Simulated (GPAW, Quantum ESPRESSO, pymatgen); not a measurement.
# How much do settings and programs move the PBE cell of Silicon?, part 2 of 2

The experiment: a structure determination of Silicon (doi:10.1107/S0021889875010965, 1975; from the Crystallography Open Database) gives coordinates of symmetry Fd-3m and, in the standard setting, a = 5.4309 Å, at 298.15 K. Of 3 other database entries left by a screen for date, conditions and known doubts (one for each paper, copies merged, outliers from papers on other subjects dropped), 3 agree within 0.3 % on the edges; their volumes differ by -0.2 to 0.0 %. An edge of 5.4313 Å at 300 K is reported in pmc:8086158. The database also has entries of this formula in Cmce, P6_3/mmc and Ia-3, which weren't examined. The calculations give a static lattice, without the thermal and zero-point expansion that the measured cell holds, so a cell somewhat smaller than measured can be the better one. Before PBE is judged against this, how far do numerical settings and the program move its result?

Plane-wave DFT relaxations.

So far. Step 4 (PBE, k-mesh 8×8×8): PBE, k-mesh 8×8×8: volume error +2.1 %, against +2.0 % for PBE; the edges move by 0.00 % at most. Step 5 (PBE, cutoff 408 eV): PBE, cutoff 408 eV: volume error +2.0 %, against +2.0 % for PBE; the edges move by 0.00 % at most.

### 6. PBE, k-mesh 14×14×14

Level of this step: DFT, PBE, plane waves, GBRV 1.5 ultrasoft potentials, scalar-relativistic, no spin, cell and ions relaxed at zero pressure, no thermal or zero-point expansion (Quantum ESPRESSO).

This run takes the base input with another k-mesh, to see whether the cell has converged in Brillouin-zone sampling.

Input file pw.in:

```
&control
  calculation = 'vc-relax'
  pseudo_dir = './'
  outdir = './tmp'
  disk_io = 'none'
  tstress = .true.
  tprnfor = .true.
  forc_conv_thr = 3.89e-04
  etot_conv_thr = 1.0e-4
  nstep = 60
/
&system
  ibrav = 0
  nat = 2
  ntyp = 1
  ecutwfc = 40
  ecutrho = 240
  occupations = 'smearing'
  smearing = 'fd'
  degauss = 0.00367
/
&electrons
  conv_thr = 1.0e-08
  mixing_beta = 0.4
  electron_maxstep = 120
/
&ions
/
&cell
  press_conv_thr = 0.15
/
ATOMIC_SPECIES
  Si 28.085 si_pbe_v1.uspp.F.UPF
CELL_PARAMETERS angstrom
  0.00000000 2.71547050 2.71547050
  2.71547050 0.00000000 2.71547050
  2.71547050 2.71547050 0.00000000
ATOMIC_POSITIONS crystal
  Si 0.00000000 0.00000000 0.00000000
  Si 0.25000000 0.25000000 0.25000000
K_POINTS automatic
  14 14 14 0 0 0
```

Started as:

```console
$ OMP_NUM_THREADS=1 mpirun -n 4 pw.x -nk 4 -in pw.in > pw.x.log
```

The program printed:

```text
[banner, memory and clock lines left out]
Program PWSCF v.7.5 starts

          URL

     Message from routine setup:
     using ibrav=0 with symmetry is DISCOURAGED, use correct ibrav instead

     G-vector sticks info

     bravais-lattice index     =            0
     lattice parameter (alat)  =       7.2570  a.u.
     unit-cell volume          =     270.2476 (a.u.)^3
     number of atoms/cell      =            2
[...]
Total force =     0.000000     Total SCF correction =     0.000000

     Computing stress (Cartesian axis) and pressure

          total   stress  (Ry/bohr**3)                   (kbar)     P=        0.01
[...]
-0.00000000   0.00000005   0.00000000           -0.00        0.01        0.00
   0.00000000   0.00000000   0.00000005            0.00        0.00        0.01

     Message from routine punch:
     Nothing written, as per user request (disk_io='none')

     [... timings left out ...]
[key lines of the parts left out:]
!    total energy              =     -19.19347542 Ry
the Fermi energy is     6.2845 ev
convergence has been achieved in   8 iterations
```

It took 13 s on 4 MPI ranks of Arm Neoverse V2, shared host; peak memory 0.28 GiB.

Conventional cell: a = 5.4677 Å (+0.68 %); volume 20.433 Å³ an atom.

PBE, k-mesh 14×14×14: volume error +2.0 %, against +2.0 % for PBE; the edges move by 0.00 % at most.

### 7. PBE (GPAW)

PBE is run once more in GPAW, as an independent check.

An ASE script drives it: GPAW 26.7.0, plane waves to 700 eV, k-mesh 11×11×11, Fermi–Dirac 0.05 eV, symmetry fixed, BFGS on atoms and cell to 0.01 eV/Å.

Started as:

```console
$ OMP_NUM_THREADS=1 mpirun -n 4 gpaw python run.py > run.log
```

The program printed:

```text
Step     Time          Energy          fmax
BFGS:    0 --:--:--      -10.792847        0.285646
BFGS:    1 --:--:--      -10.795901        0.212667
BFGS:    2 --:--:--      -10.799785        0.005725
converged: True
cell: [ 3.87105  3.87105  3.87105 60.      60.      60.     ]
pressure (GPa): 0.045
```

Conventional cell: a = 5.4745 Å (+0.80 %); volume 20.509 Å³ an atom.

PBE (GPAW): volume error +2.4 %, against +2.0 % for PBE; the edges move by 0.12 % at most.

### 8. PBE (QE, PseudoDojo)

Quantum ESPRESSO runs PBE again with another set of potentials, PseudoDojo 0.4.1 norm-conserving, and a cutoff of 1143 eV that wasn't tested.

pw.in, as its differences from that of step 6:

```diff
@@ -15,4 +15,4 @@
   ntyp = 1
-  ecutwfc = 40
-  ecutrho = 240
+  ecutwfc = 84
+  ecutrho = 336
   occupations = 'smearing'
@@ -32,3 +32,3 @@
 ATOMIC_SPECIES
-  Si 28.085 si_pbe_v1.uspp.F.UPF
+  Si 28.085 Si.upf
 CELL_PARAMETERS angstrom
@@ -41,2 +41,2 @@
 K_POINTS automatic
-  14 14 14 0 0 0
+  11 11 11 0 0 0
```

Started as:

```console
$ OMP_NUM_THREADS=1 mpirun -n 4 pw.x -nk 4 -in pw.in > pw.x.log
```

The program printed:

```text
[banner, memory and clock lines left out]
Program PWSCF v.7.5 starts

          URL

     Message from routine setup:
     using ibrav=0 with symmetry is DISCOURAGED, use correct ibrav instead

     G-vector sticks info

     bravais-lattice index     =            0
     lattice parameter (alat)  =       7.2570  a.u.
     unit-cell volume          =     270.2476 (a.u.)^3
     number of atoms/cell      =            2
[...]
Total force =     0.000000     Total SCF correction =     0.000000

     Computing stress (Cartesian axis) and pressure

          total   stress  (Ry/bohr**3)                   (kbar)     P=        0.01
[...]
-0.00000000   0.00000008   0.00000000           -0.00        0.01        0.00
   0.00000000   0.00000000   0.00000008            0.00        0.00        0.01

     Message from routine punch:
     Nothing written, as per user request (disk_io='none')

     [... timings left out ...]
[key lines of the parts left out:]
!    total energy              =     -16.92527013 Ry
the Fermi energy is     6.3086 ev
convergence has been achieved in   9 iterations
```

Elapsed: 25 s, on 4 MPI ranks; peak memory 0.3 GiB.

Conventional cell: a = 5.4688 Å (+0.70 %); volume 20.445 Å³ an atom.

PBE (QE, PseudoDojo): volume error +2.1 %, against +2.0 % for PBE; the edges move by 0.02 % at most.

### 9. All runs together

```csv
run,Δa (%),ΔV (%),wall time
PBE,+0.68,+2.0,8.1 s
"PBE, cutoff 735 eV",+0.68,+2.0,15 s
"PBE, k-mesh 8×8×8",+0.68,+2.1,5.5 s
"PBE, cutoff 408 eV",+0.68,+2.0,6.1 s
"PBE, k-mesh 14×14×14",+0.68,+2.0,13 s
PBE (GPAW),+0.80,+2.4,–
"PBE (QE, PseudoDojo)",+0.70,+2.1,25 s
```

Quantum ESPRESSO times are on 4 MPI ranks of Arm Neoverse V2, shared host.

### 10. What came out

| Property | Result |
| --- | --- |
| measured volume | 20.023 Å³ an atom |
| PBE, base settings | 20.432 Å³ an atom (+2.0 %) |
| range over the runs of the table | +2.0 to +2.4 % |

What this shows: Among the runs of the table, settings and programs move the PBE volume by 0.4 points at most (PBE (GPAW)) and single edges by 0.13 %, against a volume error of +2.0 % in the base run. A denser mesh and a higher cutoff move no edge by more than 0.01 %. Across programs and their potentials the volume differs by +0.4 points (PBE (GPAW)) and +0.1 points (PBE (QE, PseudoDojo)); their own cutoffs and meshes weren't tested, so this compares set-ups and not programs. Thermal and zero-point motion add to the measured volume, from a few tenths of a percent in stiff or open networks to a few percent in soft salts, soft metals and crystals of the lightest elements. A static lattice lacks it, so the fair target lies below the measured volume, by an amount that wasn't calculated. The other entries differ from the reference by up to 0.2 % in volume. The series held 12 more runs that this account leaves out, of which 2 used unsound settings on purpose. Their results may lie outside the ranges given here.

[Logs are printed without paths, hosts, clocks, repeated set-up lines and the standing remarks that a program may print on its own settings, such as how far it seeks lower states.]

[Hosts, paths, dates, database ids (printed as entryN), source tags and the programs' standing remarks are cut or masked in the printed files.]

[Quantum ESPRESSO's closing line is left out.]
